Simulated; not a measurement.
# Cost against accuracy in the optics of C

Aim: to see which settings the spectrum of C depends on, and what each costs.

Calculated with an electronic-structure code; DFT, PBE, plane-wave PAW, default files, scalar-relativistic, independent-particle optical response without local fields.

### 1. Set-up

The structure is cubic, space group Fd-3m (No. 227). Conventional cell: a = 3.567 Å, b = 3.567 Å, c = 3.567 Å, α = 90.00°, β = 90.00°, γ = 90.00°. C has 4 C at 1.54 Å nearest.

### 2. Spectrum

The spectrum is a sum over vertical transitions between filled and empty bands at the fixed density, so many empty bands are needed.

File input.yaml:

```yaml
crystal:
  lattice:
    - [0.0, 1.78337, 1.78337]
    - [1.78337, 0.0, 1.78337]
    - [1.78337, 1.78337, 0.0]
  atoms:
    - { symbol: C, position: [0.75, 0.75, 0.75] }
    - { symbol: C, position: [0.5, 0.5, 0.5] }
kpoints:
  mp_grid: { grid: [11, 11, 11] }
scf:
  occupations: { method: fixed }
hamiltonian:
  xc: pbe
  pseudopotentials: { kind: paw }
output:
  optics:
    e_range: [0, 22]
    de: 0.05
    sigma: 0.2
    nscf_kmesh: { grid: [18, 18, 18] }
    bands: { spectra_wanted_up_to: 22 }
```

The run is started by

```sh
$ dft run input.yaml --threads 4 --pin off --max-ram 8192MiB --backend cpu --events-out ev --progress --plain --runs-dir out
```

Numbers of over 12 decimals in the logs are rounded to 6 here.

Output:

```text
[...]
Crystal: 2 atoms, lattice volume = 11.344 Å³
Basis set: ecut = 420 eV, 229 PW (Γ)
Bands: 8, of which v1, the nominal top of the filled ones, is band 4 counted from 1 (3 counted from 0)
[...]
Space group: Fd-3m (ITA 227), of the structure as read, at distance tolerance 2.2e-5 Å
k-points: 56 of 1331
[...]
preconditioner: auto → none  [insulator: Δε(μ)=4.144 eV  Ē_g=19.632 eV  n_scr=0 (ndim 8)  ℏωp=31.2 eV  f_vac=0.000  ε∞_Penn≈3.5]
[...]
SCF 1 converged in 7 iterations: F = -501.615474 eV  dr2 = 3.01e-13
[...]
SCF converged after 7 iterations
Free energy (F): -501.615474 eV
[...]
Fermi energy:    13.316472 eV
[...]
(head of the table of spectra)
# eps_inf(xx yy zz) = 5.958077 5.958077 5.958077
# eps_inf_bands = all
# eps_inf_summed_bands(xx yy zz) = 5.928851 5.928851 5.928851
# eps_inf_completed(xx yy zz) = 5.958077 5.958077 5.958077
# k_sum = mesh_cells
# eps2_relative_error = 0.0005
# eps_inf_relative_error = 0.0039
# f_sum_n_eff(xx yy zz) = 6.918444 6.918444 6.918444 of n_electrons = 8.000000
# f_sum_n_eff_momentum_only(xx yy zz) = 7.626086 7.626086 7.626086
# n_bands = 13
# n_bands_set_by = photon_energy
# valid_up_to_ev = 26.885356
# evaluated_top_ev = 60.950000
# all_electron_strengths = true
# band_completion = completed
# lanczos_steps = 5
# wanted_up_to_ev = 22.000000
# change_inside_cells = 0.0003 (estimated)
```

Run time: 2.7 s. Hardware: 4 threads of Arm Neoverse V1, shared host; peak memory 0.44 GiB; 9.1 s of CPU time.

Numbers from this step:

* electronic dielectric constant ε∞, mean over x, y and z (by symmetry where fewer were run): 5.958
* absorption onset, first axis (α over 10⁴ cm⁻¹, or the direct gap if that lies higher): 5.594 eV
* main peak of Im epsilon, first axis: 11.15 eV
* least direct gap on the mesh: 5.594 eV
* bands summed: 13
* spectra valid up to: 26.89 eV
* program's estimate of the k-sum error in Im epsilon: 0.05 %
* electrons in the f-sum: 6.918

The Im ε, any direction has structure finer than the step of the table below, so its rows give means over 1 eV, whole bins alone (the curve runs from 0 to 22 eV). Peaks (eV: height): 11.2: 29.1.

The Im ε, any direction by photon energy; means over each step:

```csv
photon energy (eV),"Im ε, any direction"
4,0
5,0.0168
6,1.67
7,3.10
8,4.01
9,5.26
10,7.78
11,20.4
12,12.4
13,7.32
14,5.64
15,4.40
16,3.34
17,2.44
18,1.81
19,1.33
20,1.01
21,0.848
```

### 3. Sum at the mesh points, 17×17×17

How good is the plain sum over mesh points?

Changes to input.yaml since step 2:

```diff
@@ -20,3 +20,4 @@
     sigma: 0.2
-    nscf_kmesh: { grid: [18, 18, 18] }
+    nscf_kmesh: { grid: [17, 17, 17] }
+    kdotp_interpolation: "off"
     bands: { spectra_wanted_up_to: 22 }
```

Output:

```text
[...]
Crystal: 2 atoms, lattice volume = 11.344 Å³
Basis set: ecut = 420 eV, 229 PW (Γ)
Bands: 8, of which v1, the nominal top of the filled ones, is band 4 counted from 1 (3 counted from 0)
[...]
k-points: 56 of 1331
[...]
SCF 1 converged in 7 iterations: F = -501.615474 eV  dr2 = 3.01e-13
[...]
SCF converged after 7 iterations
Free energy (F): -501.615474 eV
[...]
Fermi energy:    13.316472 eV
[...]
(head of the table of spectra)
# eps_inf(xx yy zz) = 5.957830 5.957830 5.957830
# eps_inf_bands = all
# eps_inf_summed_bands(xx yy zz) = 5.928603 5.928603 5.928603
# eps_inf_completed(xx yy zz) = 5.957830 5.957830 5.957830
# k_sum = mesh_points (output.optics.kdotp_interpolation: off)
# eps_inf_relative_error = 0.0060
# f_sum_n_eff(xx yy zz) = 6.918040 6.918040 6.918040 of n_electrons = 8.000000
# f_sum_n_eff_momentum_only(xx yy zz) = 7.626174 7.626174 7.626174
# n_bands = 13
# n_bands_set_by = photon_energy
# valid_up_to_ev = 26.885356
# evaluated_top_ev = 60.600000
# all_electron_strengths = true
# band_completion = completed
# lanczos_steps = 5
# wanted_up_to_ev = 22.000000
```

Run time: 1.3 s. Hardware: 4 threads; peak memory 0.27 GiB.

The sum runs over mesh points 0.18 Å⁻¹ apart with no interpolation, so peaks are partly noise of the mesh and static values carry its error.

The Im ε has structure finer than the step of the table below, so its rows give means over 1 eV, whole bins alone (the curve runs from 0 to 22 eV). Peaks (eV: height): base run 11.2: 29.1; sum at the mesh points, 17×17×17 11.1: 28.2, 11.7: 26.7, 13.6: 10.6.

The runs together. Im ε against photon energy; means over each step:

```csv
photon energy (eV),base run,"sum at the mesh points, 17×17×17"
4,0,0
5,0.0168,0.0299
6,1.67,1.52
7,3.10,3.24
8,4.01,4.08
9,5.26,5.26
10,7.78,7.96
11,20.4,18.3
12,12.4,14.7
13,7.32,6.41
14,5.64,6.83
15,4.40,3.49
16,3.34,3.74
17,2.44,2.50
18,1.81,1.42
19,1.33,1.66
20,1.01,0.934
21,0.848,0.751
```

ε∞ stays at 5.96 and the least direct gap stays at 5.59 eV, in 49 % of the base run's time.

### 4. Norm-conserving files

Norm-conserving potentials need a higher cutoff and treat the core region otherwise than PAW, so they check the potentials.

This step: DFT, PBE, plane waves, norm-conserving files, scalar-relativistic, independent-particle optical response without local fields.

input.yaml, the sections that differ from step 3:

```yaml
hamiltonian:
  xc: pbe
  pseudopotentials: { kind: nc }
output:
  optics:
    e_range: [0, 22]
    de: 0.05
    sigma: 0.2
    nscf_kmesh: { grid: [18, 18, 18] }
    bands: { spectra_wanted_up_to: 22 }
# crystal, kpoints, scf: as in step 3
```

Output:

```text
[...]
Crystal: 2 atoms, lattice volume = 11.344 Å³
Basis set: ecut = 1115.666836 eV, 941 PW (Γ)
Bands: 8, of which v1, the nominal top of the filled ones, is band 4 counted from 1 (3 counted from 0)
[...]
k-points: 56 of 1331
[...]
SCF 1 converged in 6 iterations: F = -327.821970 eV  dr2 = 2.88e-10
[...]
SCF converged after 6 iterations
Free energy (F): -327.821970 eV
[...]
Fermi energy:    13.341564 eV
[...]
(head of the table of spectra)
# eps_inf(xx yy zz) = 5.930578 5.930578 5.930578
# eps_inf_bands = all
# eps_inf_summed_bands(xx yy zz) = 5.902642 5.902642 5.902642
# eps_inf_completed(xx yy zz) = 5.930578 5.930578 5.930578
# k_sum = mesh_cells
# eps2_relative_error = 0.0005
# eps_inf_relative_error = 0.0038
# f_sum_n_eff(xx yy zz) = 6.856252 6.856252 6.856252 of n_electrons = 8.000000
# f_sum_n_eff_momentum_only(xx yy zz) = 7.574712 7.574712 7.574712
# n_bands = 13
# n_bands_set_by = photon_energy
# valid_up_to_ev = 26.943974
# evaluated_top_ev = 60.950000
# band_completion = completed
# lanczos_steps = 9
# wanted_up_to_ev = 22.000000
# change_inside_cells = 0.0003 (estimated)
```

Wall time 3.9 s (4 threads); peak memory 0.46 GiB; 14 s of CPU time.

Numbers from this step:

```
electronic dielectric constant ε∞, mean over x, y and z (by symmetry where fewer were run) : 5.931
absorption onset, first axis (α over 10⁴ cm⁻¹, or the direct gap if that lies higher)      : 5.607 eV
main peak of Im epsilon, first axis                                                        : 11.14 eV
least direct gap on the mesh                                                               : 5.607 eV
spectra valid up to                                                                        : 26.94 eV
electrons in the f-sum                                                                     : 6.856
```

The Im ε has structure finer than the step of the table below, so its rows give means over 1 eV, whole bins alone (the curve runs from 0 to 22 eV). Peaks (eV: height): base run 11.2: 29.1; norm-conserving files 11.2: 29.0.

The runs together. Im ε against photon energy; means over each step:

| photon energy (eV) | base run | norm-conserving files |
| --- | --- | --- |
| 4 | 0 | 0 |
| 5 | 0.0168 | 0.0141 |
| 6 | 1.67 | 1.65 |
| 7 | 3.10 | 3.09 |
| 8 | 4.01 | 4.00 |
| 9 | 5.26 | 5.25 |
| 10 | 7.78 | 7.76 |
| 11 | 20.4 | 20.4 |
| 12 | 12.4 | 12.4 |
| 13 | 7.32 | 7.28 |
| 14 | 5.64 | 5.58 |
| 15 | 4.40 | 4.38 |
| 16 | 3.34 | 3.33 |
| 17 | 2.44 | 2.43 |
| 18 | 1.81 | 1.80 |
| 19 | 1.33 | 1.32 |
| 20 | 1.01 | 0.996 |
| 21 | 0.848 | 0.835 |

ε∞ goes from 5.96 to 5.93, the least direct gap goes from 5.59 to 5.61 eV, the onset goes from 5.59 to 5.61 eV and the main peak stays at 11.1 eV, at 1.5 times the base run's time.

### 5. All-electron LAPW

The same functional with all electrons and no frozen core.

This step: DFT, PBE, all-electron LAPW, scalar-relativistic, independent-particle optical response without local fields.

Changes to input.yaml since step 4:

```diff
@@ -14,3 +14,3 @@
   xc: pbe
-  pseudopotentials: { kind: nc }
+  pseudopotentials: { kind: all_electron, lapw: {} }
 output:
```

Output:

```text
[...]
Crystal: 2 atoms, lattice volume = 11.344 Å³
Basis set: ecut = 531.184894 eV, 331 PW (Γ), exchange–correlation at level 2
Bands: 10, of which v1, the nominal top of the filled ones, is band 6 counted from 1 (5 counted from 0)
[...]
k-points: 56 of 1331
[...]
SCF 1 converged in 7 iterations: F = -2073.468155 eV  dr2 = 2.59e-13
[...]
SCF converged after 7 iterations
Free energy (F): -2073.468155 eV
[...]
Fermi energy:    13.628170 eV
[...]
(head of the table of spectra)
# eps_inf(xx yy zz) = 5.936618 5.936618 5.936618
# eps_inf_bands = summed_not_served
# eps_inf_summed_bands(xx yy zz) = 5.936618 5.936618 5.936618
# eps_inf_relative_error = 0.0052
# f_sum_n_eff(xx yy zz) = 7.769941 7.769941 7.769941 of n_electrons = 12.000000
# n_bands = 16
# n_bands_set_by = photon_energy
# valid_up_to_ev = 26.940204
# evaluated_top_ev = 310.750000
```

Wall time 5.2 s (4 threads); peak memory 0.28 GiB; 19 s of CPU time.

Read-outs, printed or worked out from the files:

- electronic dielectric constant ε∞, mean over x, y and z (by symmetry where fewer were run): 5.937
- least direct gap on the mesh: 5.600 eV
- bands summed: 16
- electrons in the f-sum: 7.770

The sum runs over mesh points 0.17 Å⁻¹ apart with no interpolation, so peaks are partly noise of the mesh and static values carry its error.

The Im ε has structure finer than the step of the table below, so its rows give means over 1 eV, whole bins alone (the curve runs from 0 to 22 eV). Peaks (eV: height): base run 11.2: 29.1; all-electron LAPW 11.1: 25.0, 11.7: 26.6, 13.2: 10.3.

The runs together. The Im ε by photon energy; means over each step:

```csv
photon energy (eV),base run,all-electron LAPW
4,0,0
5,0.0168,0.0241
6,1.67,1.56
7,3.10,3.16
8,4.01,4.03
9,5.26,5.24
10,7.78,7.69
11,20.4,19.3
12,12.4,13.6
13,7.32,7.82
14,5.64,5.50
15,4.40,3.87
16,3.34,3.96
17,2.44,2.17
18,1.81,1.79
19,1.33,1.48
20,1.01,0.793
21,0.848,1.02
```

ε∞ goes from 5.96 to 5.94 and the least direct gap hardly moves (5.594 to 5.600 eV), at 2.0 times the base run's time. This run lacks the estimate for the higher bands; the summed bands alone gave 5.93 in the other. Part of this change is the error of a sum at mesh points without interpolation, not the method.

### 6. The ladder

Times are for 4 threads of Arm Neoverse V1, shared host. The runs compared:

```
no.                                                 run  electronic dielectric constant ε∞, mean over x, y and z (by symmetry where fewer were run)  least direct gap on the mesh (eV)   time  memory (GiB)
  1                                            spectrum                                                                                       5.958                              5.594  2.7 s          0.44
  2  sum at the mesh points, 17×17×17 (k not converged)                                                                                       5.958                              5.594  1.3 s          0.27
  3                               norm-conserving files                                                                                       5.931                              5.607  3.9 s          0.46
  4                 all-electron LAPW (k not converged)                                                                                       5.937                              5.600  5.2 s          0.28
```

### 7. Summary of results

```yaml
electronic_dielectric_constant_eps_infinity_mean_over_x_y_and_z_by_symmetry_where_fewer_were_run_independent_particles: 5.96
absorption_onset_first_axis_alpha_over_1e4_cm_minus1_or_the_direct_gap_if_that_lies_higher: 5.59 eV
main_peak_of_im_epsilon_first_axis: 11.1 eV
```

ε∞ changes by under 1 % in “norm-conserving files”, “all-electron LAPW, against the summed bands alone” and “sum at the mesh points, 17×17×17”. Lines 0.2 eV wide carry a tail of absorption under the direct gap, past the threshold already at 5.44 eV. Excitons and phonon-assisted transitions are missing, and so are local fields; PBE gaps are as a rule too small, which pulls the onset down and ε∞ up. In the base run ε includes the program's bounded estimate of what the bands above those summed add.

[Logs are printed without paths, hosts, clocks, repeated set-up lines and the standing remarks that a program may print on its own settings, such as how far it seeks lower states.]

[Hosts, paths, dates, database ids (printed as entryN), source tags and the programs' standing remarks are cut or masked in the printed files.]
